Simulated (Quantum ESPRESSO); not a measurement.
# AlP (F-43m): a volume series of phonon spectra, part 2 of 8

Which modes of AlP drive its thermal expansion?

Experimental results on record:
- heat capacity C_P per formula unit 42 J/mol/K and bulk modulus 86 GPa near room temperature (given in “High-Throughput Prediction of Finite-Temperature Properties using the Quasi-Harmonic Approximation”, 2016, arXiv:1603.06924)

Quantum ESPRESSO 7.5; DFT LDA, scalar-relativistic, plane waves, GBRV ultrasoft pseudopotentials.

So far. Step 2 (A first coarse run): The start is under -0.86 GPa at this level and looks like an insulator or semiconductor on this mesh.

The database entry behind the starting cell differs from later determinations by our own check (0.1 to 0.3 % short, probably kX units), so it need not match the best structure at ambient conditions.

## (3) Finding the static equilibrium

The vibrations must be taken about the equilibrium of this functional, not about the starting cell, so the structure is relaxed.

File relax.in:

```
 &control
    calculation='vc-relax',
    prefix='x',
    outdir='./tmp',
    pseudo_dir='./pseudo',
    tprnfor=.true.,
    tstress=.true.,
    forc_conv_thr=2.0d-05,
    etot_conv_thr=1.0d-07,
    nstep=40,
 /
 &system
    ibrav=0,
    nat=2,
    ntyp=2,
    ecutwfc=30.0,
    ecutrho=180.0,
    occupations='fixed',
    nbnd=6,
 /
 &electrons
    conv_thr=1.0d-11,
    mixing_beta=0.7,
    electron_maxstep=100,
 /
 &ions
 /
 &cell
    press_conv_thr=0.1,
 /
ATOMIC_SPECIES
 Al     26.9815  Al.upf
 P      30.9738  P.upf
CELL_PARAMETERS angstrom
     0.000000000    2.725500000    2.725500000
     2.725500000    0.000000000    2.725500000
     2.725500000    2.725500000    0.000000000
ATOMIC_POSITIONS crystal
 Al     0.000000000   0.000000000   0.000000000
 P      0.250000000   0.250000000   0.250000000
K_POINTS automatic
 8 8 8 0 0 0
```

The run is started by

```sh
OMP_NUM_THREADS=1 mpirun -n 8 pw.x -nk 8 -in relax.in > relax.out
```

What it wrote:

```text
[banner, memory and clock lines left out]
Program PWSCF v.7.5

     Message from routine setup:
     using ibrav=0 with symmetry is DISCOURAGED, use correct ibrav instead

     G-vector sticks info

     bravais-lattice index     =            0
     lattice parameter (alat)  =       7.2838  a.u.
     unit-cell volume          =     273.2531 (a.u.)^3
     number of atoms/cell      =            2
     number of atomic types    =            2
     number of electrons       =         8.00
     number of Kohn-Sham states=            6
     kinetic-energy cutoff     =      30.0000  Ry
     charge density cutoff     =     180.0000  Ry
     scf convergence threshold =      1.0E-11
     mixing beta               =       0.7000
     number of iterations used =            8  plain     mixing
     energy convergence thresh.=      1.0E-07
     force convergence thresh. =      2.0E-05
     press convergence thresh. =      1.0E-01
     Exchange-correlation=  SLA  PZ   NOGX NOGC
                           (   1   1   0   0   0   0   0)
     nstep                     =           40

     celldm(1)=   7.283834  celldm(2)=   0.000000  celldm(3)=   0.000000
     celldm(4)=   0.000000  celldm(5)=   0.000000  celldm(6)=   0.000000

     crystal axes: (cart. coord. in units of alat)
               a(1) = (   0.000000   0.707107   0.707107 )
               a(2) = (   0.707107   0.000000   0.707107 )
               a(3) = (   0.707107   0.707107   0.000000 )

     reciprocal axes: (cart. coord. in units 2 pi/alat)
               b(1) = ( -0.707107  0.707107  0.707107 )
               b(2) = (  0.707107 -0.707107  0.707107 )
               b(3) = (  0.707107  0.707107 -0.707107 )

     PseudoPot. # 1 for Al read from file:
     ./pseudo/Al.upf
     Pseudo is Ultrasoft + core correction, Zval =  3.0
     Using radial grid of  893 points,  3 beta functions with:
                l(1) =   0
                l(2) =   1
                l(3) =   2
     Q(r) pseudized with  8 coefficients,  rinner =    0.900   0.900   0.900
                                                       0.900   0.900

     PseudoPot. # 2 for P  read from file:
     ./pseudo/P.upf
     Pseudo is Ultrasoft + core correction, Zval =  5.0
     Using radial grid of  903 points,  6 beta functions with:
                l(1) =   0
                l(2) =   0
                l(3) =   1
                l(4) =   1
                l(5) =   2
                l(6) =   2
     Q(r) pseudized with  8 coefficients,  rinner =    1.300   1.300   1.300
                                                       1.300   1.300

     atomic species   valence    mass     pseudopotential
     Al                3.00    26.98150     Al( 1.00)
     P                 5.00    30.97380     P ( 1.00)

     24 Sym. Ops. (no inversion) found

   Cartesian axes

     site n.     atom                  positions (alat units)
         1        Al     tau(   1) = (   0.0000000   0.0000000   0.0000000  )
         2        P      tau(   2) = (   0.3535534   0.3535534   0.3535534  )

     number of k points=    29
                       cart. coord. in units 2pi/alat
        k(    1) = (   0.0000000   0.0000000   0.0000000), wk =   0.0039062
        k(    2) = (   0.0883883   0.0883883  -0.0883883), wk =   0.0312500
        k(    3) = (   0.1767767   0.1767767  -0.1767767), wk =   0.0312500
        k(    4) = (   0.2651650   0.2651650  -0.2651650), wk =   0.0312500
        k(    5) = (  -0.3535534  -0.3535534   0.3535534), wk =   0.0156250
        k(    6) = (   0.1767767   0.0000000   0.0000000), wk =   0.0234375
        k(    7) = (   0.2651650   0.0883883  -0.0883883), wk =   0.0937500
        k(    8) = (   0.3535534   0.1767767  -0.1767767), wk =   0.0937500
        k(    9) = (  -0.2651650  -0.4419417   0.4419417), wk =   0.0937500
        k(   10) = (  -0.1767767  -0.3535534   0.3535534), wk =   0.0937500
        k(   11) = (  -0.0883883  -0.2651650   0.2651650), wk =   0.0937500
        k(   12) = (   0.0000000  -0.1767767   0.1767767), wk =   0.0468750
        k(   13) = (   0.3535534   0.0000000   0.0000000), wk =   0.0234375
        k(   14) = (   0.4419417   0.0883883  -0.0883883), wk =   0.0937500
        k(   15) = (  -0.1767767  -0.5303301   0.5303301), wk =   0.0937500
        k(   16) = (  -0.0883883  -0.4419417   0.4419417), wk =   0.0937500
[...]
Dense  grid:    11113 G-vectors     FFT dimensions: (  32,  32,  32)

     Smooth grid:     5985 G-vectors     FFT dimensions: (  25,  25,  25)

     Initial potential from superposition of free atoms

     starting charge       7.9977, renormalised to       8.0000
     Starting wfcs are    8 randomized atomic wfcs

     per-process dynamical memory:    16.5 Mb

     Self-consistent Calculation

     iteration #  1     ecut=    30.00 Ry     beta= 0.70
     Davidson diagonalization with overlap
     ethr =  1.00E-02,  avg # of iterations =  3.2

     total energy              =     -22.27076221 Ry
     estimated scf accuracy    <       0.09297938 Ry

     iteration #  2     ecut=    30.00 Ry     beta= 0.70
     Davidson diagonalization with overlap
     ethr =  1.16E-03,  avg # of iterations =  2.1

     total energy              =     -22.29046107 Ry
     estimated scf accuracy    <       0.01519330 Ry

     iteration #  3     ecut=    30.00 Ry     beta= 0.70
     Davidson diagonalization with overlap
     ethr =  1.90E-04,  avg # of iterations =  2.4

     total energy              =     -22.29306787 Ry
     estimated scf accuracy    <       0.00043224 Ry

     iteration #  4     ecut=    30.00 Ry     beta= 0.70
     Davidson diagonalization with overlap
     ethr =  5.40E-06,  avg # of iterations =  5.0

     total energy              =     -22.29310957 Ry
     estimated scf accuracy    <       0.00003430 Ry

     iteration #  5     ecut=    30.00 Ry     beta= 0.70
     Davidson diagonalization with overlap
     ethr =  4.29E-07,  avg # of iterations =  5.1

     total energy              =     -22.29314170 Ry
     estimated scf accuracy    <       0.00000083 Ry

     iteration #  6     ecut=    30.00 Ry     beta= 0.70
     Davidson diagonalization with overlap
     ethr =  1.04E-08,  avg # of iterations =  3.2

     total energy              =     -22.29314221 Ry
     estimated scf accuracy    <       0.00000002 Ry

     iteration #  7     ecut=    30.00 Ry     beta= 0.70
     Davidson diagonalization with overlap
     ethr =  2.08E-10,  avg # of iterations =  4.0

     total energy              =     -22.29314222 Ry
     estimated scf accuracy    <          3.1E-09 Ry

     iteration #  8     ecut=    30.00 Ry     beta= 0.70
[...]
l(3) =   2
     Q(r) pseudized with  8 coefficients,  rinner =    0.900   0.900   0.900
                                                       0.900   0.900

     PseudoPot. # 2 for P  read from file:
     ./pseudo/P.upf
     Pseudo is Ultrasoft + core correction, Zval =  5.0
     Using radial grid of  903 points,  6 beta functions with:
                l(1) =   0
                l(2) =   0
                l(3) =   1
                l(4) =   1
                l(5) =   2
                l(6) =   2
     Q(r) pseudized with  8 coefficients,  rinner =    1.300   1.300   1.300
                                                       1.300   1.300

     atomic species   valence    mass     pseudopotential
     Al                3.00    26.98150     Al( 1.00)
     P                 5.00    30.97380     P ( 1.00)

     24 Sym. Ops. (no inversion) found

   Cartesian axes

     site n.     atom                  positions (alat units)
         1        Al     tau(   1) = (  -0.0000000  -0.0000000  -0.0000000  )
         2        P      tau(   2) = (   0.3523575   0.3523575   0.3523575  )

     number of k points=    29
                       cart. coord. in units 2pi/alat
[...]
k(   22) = (   0.3547534   0.1773767   0.0000000), wk =   0.0937500
        k(   23) = (  -0.2660650  -0.4434417   0.6208184), wk =   0.1875000
        k(   24) = (  -0.1773767  -0.3547534   0.5321301), wk =   0.0937500
        k(   25) = (  -0.1773767  -0.5321301   0.7095068), wk =   0.0937500
        k(   26) = (  -0.0886883  -0.4434417   0.6208184), wk =   0.1875000
        k(   27) = (   0.0000000  -0.3547534   0.5321301), wk =   0.0937500
        k(   28) = (  -0.7095068   0.1773767  -0.0000000), wk =   0.0468750
        k(   29) = (  -0.7095068   0.3547534   0.0000000), wk =   0.0234375

     Dense  grid:    11017 G-vectors     FFT dimensions: (  32,  32,  32)

     Smooth grid:     5985 G-vectors     FFT dimensions: (  25,  25,  25)

     Initial potential from superposition of free atoms

     starting charge       7.9977, renormalised to       8.0000
     Starting wfcs are    8 randomized atomic wfcs

     per-process dynamical memory:    22.3 Mb

     Self-consistent Calculation

[...]
c_bands:  1 eigenvalues not converged
[...]
total energy              =     -22.29078708 Ry
[...]
iteration #  3     ecut=    30.00 Ry     beta= 0.70
     Davidson diagonalization with overlap
     ethr =  1.74E-04,  avg # of iterations =  2.0

     total energy              =     -22.29320480 Ry
     estimated scf accuracy    <       0.00033285 Ry

     iteration #  4     ecut=    30.00 Ry     beta= 0.70
     Davidson diagonalization with overlap
     ethr =  4.16E-06,  avg # of iterations =  2.9

     total energy              =     -22.29322048 Ry
     estimated scf accuracy    <       0.00001396 Ry

     iteration #  5     ecut=    30.00 Ry     beta= 0.70
     Davidson diagonalization with overlap
     ethr =  1.75E-07,  avg # of iterations =  2.2

     total energy              =     -22.29322493 Ry
     estimated scf accuracy    <       0.00000010 Ry

     iteration #  6     ecut=    30.00 Ry     beta= 0.70
     Davidson diagonalization with overlap
     ethr =  1.22E-09,  avg # of iterations =  5.5

     total energy              =     -22.29322514 Ry
     estimated scf accuracy    <          3.5E-09 Ry

     iteration #  7     ecut=    30.00 Ry     beta= 0.70
     Davidson diagonalization with overlap
     ethr =  4.41E-11,  avg # of iterations =  3.4

     total energy              =     -22.29322514 Ry
     estimated scf accuracy    <          8.8E-11 Ry

     iteration #  8     ecut=    30.00 Ry     beta= 0.70
     Davidson diagonalization with overlap
     ethr =  1.09E-12,  avg # of iterations =  4.1

     total energy              =     -22.29322514 Ry
     estimated scf accuracy    <          9.1E-12 Ry

     iteration #  9     ecut=    30.00 Ry     beta= 0.70
     Davidson diagonalization with overlap
     ethr =  1.14E-13,  avg # of iterations =  2.7

     total energy              =     -22.29322514 Ry
     estimated scf accuracy    <          2.5E-12 Ry

     iteration # 10     ecut=    30.00 Ry     beta= 0.70
     Davidson diagonalization with overlap
     ethr =  1.00E-13,  avg # of iterations =  1.0

     End of self-consistent calculation

          k = 0.0000 0.0000 0.0000 (   749 PWs)   bands (ev):

[...]
k = 0.0887 0.0887-0.0887 (   743 PWs)   bands (ev):

[...]
k = 0.1774 0.1774-0.1774 (   754 PWs)   bands (ev):

[...]
k = 0.2661 0.2661-0.2661 (   763 PWs)   bands (ev):

[...]
k = 0.1774 0.0000 0.0000 (   761 PWs)   bands (ev):

[...]
k = 0.2661 0.0887-0.0887 (   757 PWs)   bands (ev):

[...]
k = 0.3548 0.1774-0.1774 (   746 PWs)   bands (ev):

[...]
k =-0.0887-0.2661 0.2661 (   754 PWs)   bands (ev):

[...]
k = 0.0000-0.1774 0.1774 (   753 PWs)   bands (ev):

[...]
k = 0.3548 0.0000 0.0000 (   729 PWs)   bands (ev):

[...]
k = 0.4434 0.0887-0.0887 (   751 PWs)   bands (ev):

[...]
k =-0.1774-0.5321 0.5321 (   748 PWs)   bands (ev):

[...]
k =-0.0887-0.4434 0.4434 (   748 PWs)   bands (ev):

[...]
k = 0.0000-0.3548 0.3548 (   754 PWs)   bands (ev):

[...]
k = 0.5321-0.0000 0.0000 (   753 PWs)   bands (ev):

[...]
k =-0.0887-0.6208 0.6208 (   751 PWs)   bands (ev):

[...]
k = 0.0000-0.5321 0.5321 (   740 PWs)   bands (ev):

[...]
k =-0.7095 0.0000 0.0000 (   740 PWs)   bands (ev):

[...]
k = 0.3548 0.1774 0.0000 (   755 PWs)   bands (ev):

[...]
k =-0.2661-0.4434 0.6208 (   753 PWs)   bands (ev):

[...]
k =-0.1774-0.3548 0.5321 (   750 PWs)   bands (ev):

[...]
k =-0.1774-0.5321 0.7095 (   755 PWs)   bands (ev):

    -4.6948   0.2746   2.3816   2.9096   7.8493   8.7650

          k =-0.0887-0.4434 0.6208 (   748 PWs)   bands (ev):

    -4.3182  -0.0891   1.6754   2.7350   8.2482  10.1291

          k = 0.0000-0.3548 0.5321 (   747 PWs)   bands (ev):

    -4.4484   0.0498   1.5167   3.0715   8.7186  10.5078

          k =-0.7095 0.1774-0.0000 (   746 PWs)   bands (ev):

    -4.1985  -0.2847   2.2326   2.3760   7.5013   8.4370

          k =-0.7095 0.3548 0.0000 (   744 PWs)   bands (ev):

    -4.1707  -0.0516   1.6901   2.0476   9.2058  10.8500

     highest occupied, lowest unoccupied level (ev):     4.9755    6.3901

!    total energy              =     -22.29322514 Ry
     estimated scf accuracy    <          8.4E-14 Ry

     The total energy is the sum of the following terms:
     one-electron contribution =       3.60798994 Ry
     hartree contribution      =       1.81931289 Ry
     xc contribution           =     -10.19252741 Ry
     ewald contribution        =     -17.52800057 Ry

     convergence has been achieved in  10 iterations

     Forces acting on atoms (cartesian axes, Ry/au):

     atom    1 type  1   force =     0.00000000   -0.00000000   -0.00000000
     atom    2 type  2   force =     0.00000000   -0.00000000   -0.00000000

     Total force =     0.000000     Total SCF correction =     0.000000

     Computing stress (Cartesian axis) and pressure

          total   stress  (Ry/bohr**3)                   (kbar)     P=        0.05
   0.00000035  -0.00000000  -0.00000000            0.05       -0.00       -0.00
  -0.00000000   0.00000035  -0.00000000           -0.00        0.05       -0.00
  -0.00000000   0.00000000   0.00000035           -0.00        0.00        0.05

     XML data file, charge density, pseudopotentials, collected wavefunctions
```

Wall time 3.4 s (8 MPI ranks of Arm Neoverse V1, shared host).

Relaxation path:

| step | energy less that of the first step (eV) | largest force (eV/Å) | volume (Å³) |
| --- | --- | --- | --- |
| 1 | 0.0000 | 0.0000 | 40.49 |
| 2 | -0.0008 | 0.0000 | 40.31 |
| 3 | -0.0011 | 0.0000 | 40.08 |
| 4 | -0.0011 | 0.0000 | 40.08 |
| 5 | -0.0011 | 0.0000 | 40.08 |

```csv
"conventional cell, symmetrised",before,after,change
a (Å),5.451,5.433,-0.3 %
b (Å),5.451,5.433,-0.3 %
c (Å),5.451,5.433,-0.3 %
volume (Å³/atom),20.25,20.04,-1.0 %
```

The relaxed structure:

```cif
data_structure
_symmetry_space_group_name_H-M 'P 1'
_symmetry_Int_Tables_number 1
_cell_length_a 3.8414
_cell_length_b 3.8414
_cell_length_c 3.8414
_cell_angle_alpha 60.000
_cell_angle_beta 60.000
_cell_angle_gamma 60.000
_cell_volume 40.08
loop_
_atom_site_label
_atom_site_type_symbol
_atom_site_fract_x
_atom_site_fract_y
_atom_site_fract_z
_atom_site_occupancy
Al1 Al 0.00000 0.00000 0.00000 1
P2 P 0.25000 0.25000 0.25000 1
```

Numbers from this step:

| Quantity | Value |
| --- | --- |
| volume per atom | 20.04 Å³ |
| pressure | 0.005 GPa |
| gap on the k-mesh | 1.415 eV |

After the last step pw.x solved the final cell once more on a basis chosen for it, which moves the energy without moving the atoms.

(Part 2 of 8 ends here.)

[Logs are printed without paths, hosts, clocks, repeated set-up lines and the standing remarks that a program may print on its own settings, such as how far it seeks lower states.]

[Hosts, paths, dates, database ids (printed as entryN), source tags and the programs' standing remarks are cut or masked in the printed files.]

[A step with changed settings may run another functional than the one named; its input shows which.]

[Of the runs on displaced cells, only some may be shown.]
